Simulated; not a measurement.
# Mo_Si in SiO2 (P3_121), charge 0, part 2 of 3

One charge state (0) of a substitutional impurity in SiO2 (P3_121), run in a cell of 72 host atoms with 1 Si taken out and 1 Mo put in.

Plane-wave PAW DFT, r2SCAN; relaxation and single points of a defect supercell.

So far: Set-up; Relaxation, r2SCAN.

### Step 3. Relaxation

Level of this step: plane-wave PAW DFT, r2SCAN; relaxation of all atoms of a defect supercell; PAW set soft_1.

Each atom starts 0.05 Å or so off its site in a random direction: a symmetric start keeps its symmetry, and would miss off-centre moves and Jahn–Teller distortions. Forces are taken at one point at (¼, ¼, ¼).

Run again with a Fermi–Dirac width of 0.01 eV in place of fixed occupations.

q0.relax_smeared/input.yaml reads:

```yaml
crystal:
  lattice:
    - [9.84220413, 0.0, 0.0]
    - [-4.92110207, 8.52359881, 0.0]
    - [0.0, 0.0, 10.83306953]
  atoms:
    - { symbol: Si, position: [0.26551436, 0.26551436, 0.0] }
    - { symbol: Si, position: [0.0, 0.23448564, 0.33333333] }
    - { symbol: Si, position: [0.23448564, 0.0, 0.16666667] }
    - { symbol: O, position: [0.13451903, 0.2066065, 0.39229212] }
    - { symbol: O, position: [0.2933935, 0.42791253, 0.05895878] }
    - { symbol: O, position: [0.07208747, 0.36548097, 0.22562545] }
    - { symbol: O, position: [0.2066065, 0.13451903, 0.10770788] }
    - { symbol: O, position: [0.36548097, 0.07208747, 0.27437455] }
    - { symbol: O, position: [0.42791253, 0.2933935, 0.44104122] }
    - { symbol: Mo, position: [0.26551436, 0.26551436, 0.5] }
    - { symbol: Si, position: [0.0, 0.23448564, 0.83333333] }
    - { symbol: Si, position: [0.23448564, 0.0, 0.66666667] }
    - { symbol: O, position: [0.13451903, 0.2066065, 0.89229212] }
    - { symbol: O, position: [0.2933935, 0.42791253, 0.55895878] }
    - { symbol: O, position: [0.07208747, 0.36548097, 0.72562545] }
    - { symbol: O, position: [0.2066065, 0.13451903, 0.60770788] }
    - { symbol: O, position: [0.36548097, 0.07208747, 0.77437455] }
    - { symbol: O, position: [0.42791253, 0.2933935, 0.94104122] }
    - { symbol: Si, position: [0.26551436, 0.76551436, 0.0] }
    - { symbol: Si, position: [0.0, 0.73448564, 0.33333333] }
    - { symbol: Si, position: [0.23448564, 0.5, 0.16666667] }
    - { symbol: O, position: [0.13451903, 0.7066065, 0.39229212] }
    - { symbol: O, position: [0.2933935, 0.92791253, 0.05895878] }
    - { symbol: O, position: [0.07208747, 0.86548097, 0.22562545] }
    - { symbol: O, position: [0.2066065, 0.63451903, 0.10770788] }
    - { symbol: O, position: [0.36548097, 0.57208747, 0.27437455] }
    - { symbol: O, position: [0.42791253, 0.7933935, 0.44104122] }
    - { symbol: Si, position: [0.26551436, 0.76551436, 0.5] }
    - { symbol: Si, position: [0.0, 0.73448564, 0.83333333] }
    - { symbol: Si, position: [0.23448564, 0.5, 0.66666667] }
    - { symbol: O, position: [0.13451903, 0.7066065, 0.89229212] }
    - { symbol: O, position: [0.2933935, 0.92791253, 0.55895878] }
    - { symbol: O, position: [0.07208747, 0.86548097, 0.72562545] }
    - { symbol: O, position: [0.2066065, 0.63451903, 0.60770788] }
    - { symbol: O, position: [0.36548097, 0.57208747, 0.77437455] }
    - { symbol: O, position: [0.42791253, 0.7933935, 0.94104122] }
    - { symbol: Si, position: [0.76551436, 0.26551436, 0.0] }
    - { symbol: Si, position: [0.5, 0.23448564, 0.33333333] }
    - { symbol: Si, position: [0.73448564, 0.0, 0.16666667] }
    - { symbol: O, position: [0.63451903, 0.2066065, 0.39229212] }
    - { symbol: O, position: [0.7933935, 0.42791253, 0.05895878] }
    - { symbol: O, position: [0.57208747, 0.36548097, 0.22562545] }
    - { symbol: O, position: [0.7066065, 0.13451903, 0.10770788] }
    - { symbol: O, position: [0.86548097, 0.07208747, 0.27437455] }
    - { symbol: O, position: [0.92791253, 0.2933935, 0.44104122] }
    - { symbol: Si, position: [0.76551436, 0.26551436, 0.5] }
    - { symbol: Si, position: [0.5, 0.23448564, 0.83333333] }
    - { symbol: Si, position: [0.73448564, 0.0, 0.66666667] }
    - { symbol: O, position: [0.63451903, 0.2066065, 0.89229212] }
    - { symbol: O, position: [0.7933935, 0.42791253, 0.55895878] }
    - { symbol: O, position: [0.57208747, 0.36548097, 0.72562545] }
    - { symbol: O, position: [0.7066065, 0.13451903, 0.60770788] }
    - { symbol: O, position: [0.86548097, 0.07208747, 0.77437455] }
    - { symbol: O, position: [0.92791253, 0.2933935, 0.94104122] }
    - { symbol: Si, position: [0.76551436, 0.76551436, 0.0] }
    - { symbol: Si, position: [0.5, 0.73448564, 0.33333333] }
    - { symbol: Si, position: [0.73448564, 0.5, 0.16666667] }
    - { symbol: O, position: [0.63451903, 0.7066065, 0.39229212] }
    - { symbol: O, position: [0.7933935, 0.92791253, 0.05895878] }
    - { symbol: O, position: [0.57208747, 0.86548097, 0.22562545] }
    - { symbol: O, position: [0.7066065, 0.63451903, 0.10770788] }
    - { symbol: O, position: [0.86548097, 0.57208747, 0.27437455] }
    - { symbol: O, position: [0.92791253, 0.7933935, 0.44104122] }
    - { symbol: Si, position: [0.76551436, 0.76551436, 0.5] }
    - { symbol: Si, position: [0.5, 0.73448564, 0.83333333] }
    - { symbol: Si, position: [0.73448564, 0.5, 0.66666667] }
    - { symbol: O, position: [0.63451903, 0.7066065, 0.89229212] }
    - { symbol: O, position: [0.7933935, 0.92791253, 0.55895878] }
    - { symbol: O, position: [0.57208747, 0.86548097, 0.72562545] }
    - { symbol: O, position: [0.7066065, 0.63451903, 0.60770788] }
    - { symbol: O, position: [0.86548097, 0.57208747, 0.77437455] }
    - { symbol: O, position: [0.92791253, 0.7933935, 0.94104122] }
  host:
    repeats: [2, 2, 2]
    atoms:
      - { symbol: Si, position: [0.53102872, 0.53102872, 0.0] }
      - { symbol: Si, position: [0.0, 0.46897128, 0.66666667] }
      # ... 7 more atoms of the perfect host
basis:
  ecutwfc: 500
  xc_grid: 2
hamiltonian:
  xc: r2scan
  pseudopotentials: { kind: paw, paw: { folder: soft_1 } }
kpoints:
  mp_grid: { grid: [1, 1, 1], shift: [0.25, 0.25, 0.25] }
scf:
  occupations: { method: fermi_dirac, width: 0.01 }
  max_iter: 60
output:
  forces: true
  charged_corrections:
    epsilon: [2.49, 2.49, 2.52]
    static_epsilon: [4.64, 4.64, 4.86]
    defect_position: [0.265514, 0.265514, 0.5]
relax:
  f_tol: 0.02
  max_steps: 80
  random_displacement: { amplitude: 0.05, seed: 4973 }
checkpoint:
  write: "../q0.relax_smeared.run"
  compress: false
  write_wavefunctions: true
  write_every: 100000
```

Launch:

```sh
$ dft run input.yaml --threads 4 --pin off --max-ram 15073MiB --backend cpu --events-out ev --progress --plain --runs-dir out
```

Numbers of over 12 decimals in the logs are rounded to 6 here.

Log:

```text
[...]
Crystal: 72 atoms, lattice volume = 908.797 Å³
Basis set: ecut = 500 eV, 23025 PW (Γ), exchange–correlation on 144×144×160 points (8 copies of the dense FFT grid, shifted against one another)
Bands: 269, of which v1, the nominal top of the filled ones, is band 197 counted from 1 (196 counted from 0)
Symmetry: 1 space group operations
k-points: 1
[...]
SCF iter   1: F=—  HF=-47066.219604 eV  |F-HF|=—  |Δ(HF+E_count)|=         —  Δρ=1.32e-1  dr2=1.44e2  dr2_τ=1.71e1  ethr=3.10e-3  ⟨swp⟩=6.0  Hψ=1198  notcnv=0  defer=25
[...]
SCF iter  15: F=-47036.092951 eV  HF=-47036.092953 eV  |F-HF|=1.33e-6  |Δ(HF+E_count)|=   1.43e-6  Δρ=2.72e-5  dr2=2.94e-6  dr2_τ=5.20e-7  ethr=2.54e-9  ⟨swp⟩=2.0  Hψ=678  notcnv=0
SCF 1 converged in 15 iterations: F = -47036.092951 eV  dr2 = 2.94e-6
[...]
relax step   1: F+E_penalty+E_count = -47036.09295120 eV  Δ(F+E_penalty+E_count) = +0.000e0 eV  max|allowed force component| = 1.357e1 eV/Å  Δτ_max = 0.0000 Å  (15 SCF iters, dr2 threshold 1.00e-5 eV, accepted)
[... the SCF cycles and remarks between the steps are left out from here to the last step ...]
relax step   2: F+E_penalty+E_count = -47042.59209558 eV  Δ(F+E_penalty+E_count) = -6.499e0 eV  max|allowed force component| = 3.585e0 eV/Å  Δτ_max = 0.1880 Å  (17 SCF iters, dr2 threshold 1.00e-4 eV, accepted)
relax step   3: F+E_penalty+E_count = -47044.24471059 eV  Δ(F+E_penalty+E_count) = -1.653e0 eV  max|allowed force component| = 1.080e0 eV/Å  Δτ_max = 0.2000 Å  (18 SCF iters, dr2 threshold 1.00e-4 eV, accepted)
relax step   4: F+E_penalty+E_count = -47044.50167687 eV  Δ(F+E_penalty+E_count) = -2.570e-1 eV  max|allowed force component| = 3.261e-1 eV/Å  Δτ_max = 0.1581 Å  (21 SCF iters, dr2 threshold 8.15e-5 eV, accepted)
relax step   5: F+E_penalty+E_count = -47044.55020290 eV  Δ(F+E_penalty+E_count) = -4.853e-2 eV  max|allowed force component| = 2.623e-1 eV/Å  Δτ_max = 0.2000 Å  (15 SCF iters, dr2 threshold 9.65e-6 eV, accepted)
relax step   6: F+E_penalty+E_count = -47044.57397725 eV  Δ(F+E_penalty+E_count) = -2.377e-2 eV  max|allowed force component| = 8.886e-2 eV/Å  Δτ_max = 0.0503 Å  (17 SCF iters, dr2 threshold 6.27e-6 eV, accepted)
relax step   7: F+E_penalty+E_count = -47044.60458982 eV  Δ(F+E_penalty+E_count) = -3.061e-2 eV  max|allowed force component| = 1.569e-1 eV/Å  Δτ_max = 0.0874 Å  (18 SCF iters, dr2 threshold 9.06e-7 eV, accepted)
relax step   8: F+E_penalty+E_count = -47044.74589863 eV  Δ(F+E_penalty+E_count) = -1.413e-1 eV  max|allowed force component| = 6.254e-1 eV/Å  Δτ_max = 0.2000 Å  (11 SCF iters, dr2 threshold 2.82e-6 eV, accepted)
relax step   9: F+E_penalty+E_count = -47044.89131248 eV  Δ(F+E_penalty+E_count) = -1.454e-1 eV  max|allowed force component| = 6.859e-1 eV/Å  Δτ_max = 0.1797 Å  (6 SCF iters, dr2 threshold 1.00e-4 eV, accepted)
relax step  10: F+E_penalty+E_count = -47044.98487576 eV  Δ(F+E_penalty+E_count) = -9.356e-2 eV  max|allowed force component| = 3.021e-1 eV/Å  Δτ_max = 0.1986 Å  (7 SCF iters, dr2 threshold 1.00e-4 eV, accepted)
relax step  11: F+E_penalty+E_count = -47045.02980739 eV  Δ(F+E_penalty+E_count) = -4.493e-2 eV  max|allowed force component| = 9.030e-2 eV/Å  Δτ_max = 0.1018 Å  (7 SCF iters, dr2 threshold 1.77e-5 eV, accepted)
relax step  12: F+E_penalty+E_count = -47045.01477220 eV  Δ(F+E_penalty+E_count) = +1.504e-2 eV  max|allowed force component| = 3.089e-1 eV/Å  Δτ_max = 0.0925 Å  (8 SCF iters, dr2 threshold 7.29e-7 eV, rejected (line search))
relax step  13: F+E_penalty+E_count = -47045.02937993 eV  Δ(F+E_penalty+E_count) = +4.275e-4 eV  max|allowed force component| = 1.421e-1 eV/Å  Δτ_max = 0.0463 Å  (9 SCF iters, rejected (line search))
relax step  14: F+E_penalty+E_count = -47045.03336084 eV  Δ(F+E_penalty+E_count) = -3.553e-3 eV  max|allowed force component| = 3.232e-2 eV/Å  Δτ_max = 0.0224 Å  (9 SCF iters, accepted)
SCF iter   1: F=—  HF=-47045.030822 eV  |F-HF|=—  |Δ(HF+E_count)|=         —  Δρ=7.73e-4  dr2=3.23e-3  dr2_τ=4.60e-2  ethr=9.85e-6  ⟨swp⟩=6.0  Hψ=753  notcnv=0  defer=67
[...]
SCF iter   8: F=-47045.033974 eV  HF=-47045.033974 eV  |F-HF|=1.21e-8  |Δ(HF+E_count)|=   1.47e-8  Δρ=1.80e-6  dr2=2.56e-8  dr2_τ=2.82e-9  ethr=2.54e-11  ⟨swp⟩=4.0  Hψ=814  notcnv=0
SCF 15 converged in 8 iterations: F = -47045.033974 eV  dr2 = 2.56e-8
relax step  15: F+E_penalty+E_count = -47045.03397409 eV  Δ(F+E_penalty+E_count) = -6.133e-4 eV  max|allowed force component| = 4.448e-3 eV/Å  Δτ_max = 0.0130 Å  (8 SCF iters, accepted)
NSCF: frozen V_eff on 1 k-points
the band table was solved once a step of the walk had ended and its energy, with any forces and stress, was formed, with the checks that follow a solve (1283 applications of the Hamiltonian). They found nothing against the state; [...]
[...]
SCF iter   2: F=-47045.033974 eV  HF=-47045.033974 eV  |F-HF|=7.28e-12  |Δ(HF+E_count)|=   1.99e-9  Δρ=6.96e-7  dr2=4.90e-9  dr2_τ=8.78e-10  ethr=6.49e-12  ⟨swp⟩=4.0  Hψ=766  notcnv=0
SCF 16 converged in 2 iterations: F = -47045.033974 eV  dr2 = 4.90e-9
[...]
SCF converged after 2 iterations
Free energy (F): -47045.033974 eV
[...]
Internal energy: -47045.033974 eV  (E = F + TS)
E sigma→0 (E₀):  -47045.033974 eV
Fermi energy:    6.500997 eV
[...]
--- Forces (eV/Å), atoms counted from 1 ---
  atom   1  Si    -0.00055556    -0.00123268    -0.00021505
  atom   2  Si    -0.00444420     0.00099879     0.00222257
  [... 1 atom left out ...]
  atom   4  O      0.00252889    -0.00088225     0.00027605
  [... 4 atoms left out ...]
  atom   9  O     -0.00117149    -0.00122743     0.00165998
  atom  10  Mo     0.00218218     0.00344619    -0.00121763
  [... 1 atom left out ...]
  atom  12  Si     0.00416551    -0.00089328    -0.00324573
  [... 1 atom left out ...]
  atom  14  O      0.00185368    -0.00210095    -0.00031203
  [... 1 atom left out ...]
  atom  16  O     -0.00023382     0.00154194     0.00058550
  [... 13 atoms left out ...]
  atom  30  Si    -0.00067536     0.00152480     0.00394255
  [... 1 atom left out ...]
  atom  32  O     -0.00102522    -0.00022516     0.00160407
  [... 5 atoms left out ...]
  atom  38  Si     0.00048950     0.00265414    -0.00013467
  [... 34 atoms left out ...]
  max |Σ_I F_I| component: 1.77e-3 eV/Å
--- Band table (eV) ---
[...]
--- Relaxed structure (15 steps of the walk, 13 accepted, 0 SCFs on fresh bases) ---
  F+E_penalty+E_count = -47045.03397409 eV   max|allowed force component| = 4.448e-3 eV/Å
  atoms:
    - { symbol: Si, position: [0.268980, 0.268964, 0.000777] }
    - { symbol: Si, position: [-0.007851, 0.224585, 0.329601] }
    [... 1 atom left out ...]
    - { symbol: O, position: [0.116216, 0.173104, 0.378987] }
    [... 4 atoms left out ...]
    - { symbol: O, position: [0.446900, 0.340566, 0.400402] }
    - { symbol: Mo, position: [0.270624, 0.270421, 0.500860] }
    [... 1 atom left out ...]
    - { symbol: Si, position: [0.224649, -0.008185, 0.672017] }
    [... 1 atom left out ...]
    - { symbol: O, position: [0.340618, 0.446727, 0.601275] }
    [... 1 atom left out ...]
    - { symbol: O, position: [0.173199, 0.115917, 0.622642] }
    [... 13 atoms left out ...]
    - { symbol: Si, position: [0.241025, 0.508689, 0.679471] }
    [... 1 atom left out ...]
    - { symbol: O, position: [0.287760, 0.926880, 0.561603] }
    [... 5 atoms left out ...]
    - { symbol: Si, position: [0.508899, 0.241074, 0.322091] }
    [... 34 atoms left out ...]
```

It took 4.4 min on 4 threads of Intel Xeon 6975P-C (Granite Rapids), shared host; peak memory 2.3 GiB.

Relaxation path:

| step | energy less that of the first step (eV) | largest force component (eV/Å) |
| --- | --- | --- |
| 1 | 0.0000 | 13.5711 |
| 2 | -6.4991 | 3.5855 |
| 3 | -8.1518 | 1.0803 |
| 4 | -8.4087 | 0.3261 |
| 5 | -8.4573 | 0.2623 |
| 6 | -8.4810 | 0.0889 |
| 7 | -8.5116 | 0.1569 |
| 8 | -8.6529 | 0.6254 |
| 9 | -8.7984 | 0.6859 |
| 10 | -8.8919 | 0.3021 |
| 11 | -8.9369 | 0.0903 |
| 12 | -8.9218 | 0.3089 |
| 13 | -8.9364 | 0.1421 |
| 14 | -8.9404 | 0.0323 |
| 15 | -8.9410 | 0.0044 |

Relaxation steps 12, 13 were tried and not accepted.

The atoms that moved most (Å, from the sites as typed, ahead of the random displacement, the mean shift of all atoms taken out):

| atom | dx | dy | dz | length |
| --- | --- | --- | --- | --- |
| O14 | 0.374 | 0.164 | 0.450 | 0.607 |
| O9 | -0.044 | 0.406 | -0.449 | 0.607 |
| O35 | -0.247 | 0.124 | 0.268 | 0.385 |
| O42 | 0.230 | -0.149 | -0.268 | 0.383 |
| O16 | -0.236 | -0.154 | 0.153 | 0.321 |
| O4 | -0.014 | -0.281 | -0.153 | 0.321 |
| O41 | 0.148 | 0.088 | -0.121 | 0.210 |
| O36 | 0.001 | 0.172 | 0.121 | 0.210 |

The largest force component ends at 0.0044 eV/Å, within the tolerance of 0.02 eV/Å. The energy fell by 8.94 eV, counted from the randomly displaced start.

Neighbours of Mo10 at the end:

| atom | distance (Å) |
| --- | --- |
| O9 | 1.864 |
| O14 | 1.864 |
| O16 | 1.875 |
| O4 | 1.875 |
| Si12 | 3.150 |
| Si2 | 3.150 |
| Si38 | 3.164 |
| Si30 | 3.164 |

(Continued in part 3 of 3.)

[Logs are printed without paths, hosts, clocks, repeated set-up lines and the standing remarks that a program may print on its own settings, such as how far it seeks lower states.]

[Hosts, paths, dates, database ids (printed as entryN), source tags and the programs' standing remarks are cut or masked in the printed files.]

[A defect's name tells the site on which it was built; relaxed atoms can leave that site.]

[For some hosts the program warned that the k-mesh of the response run may be too coarse for force constants and the static dielectric constant; such warnings are not shown here.]
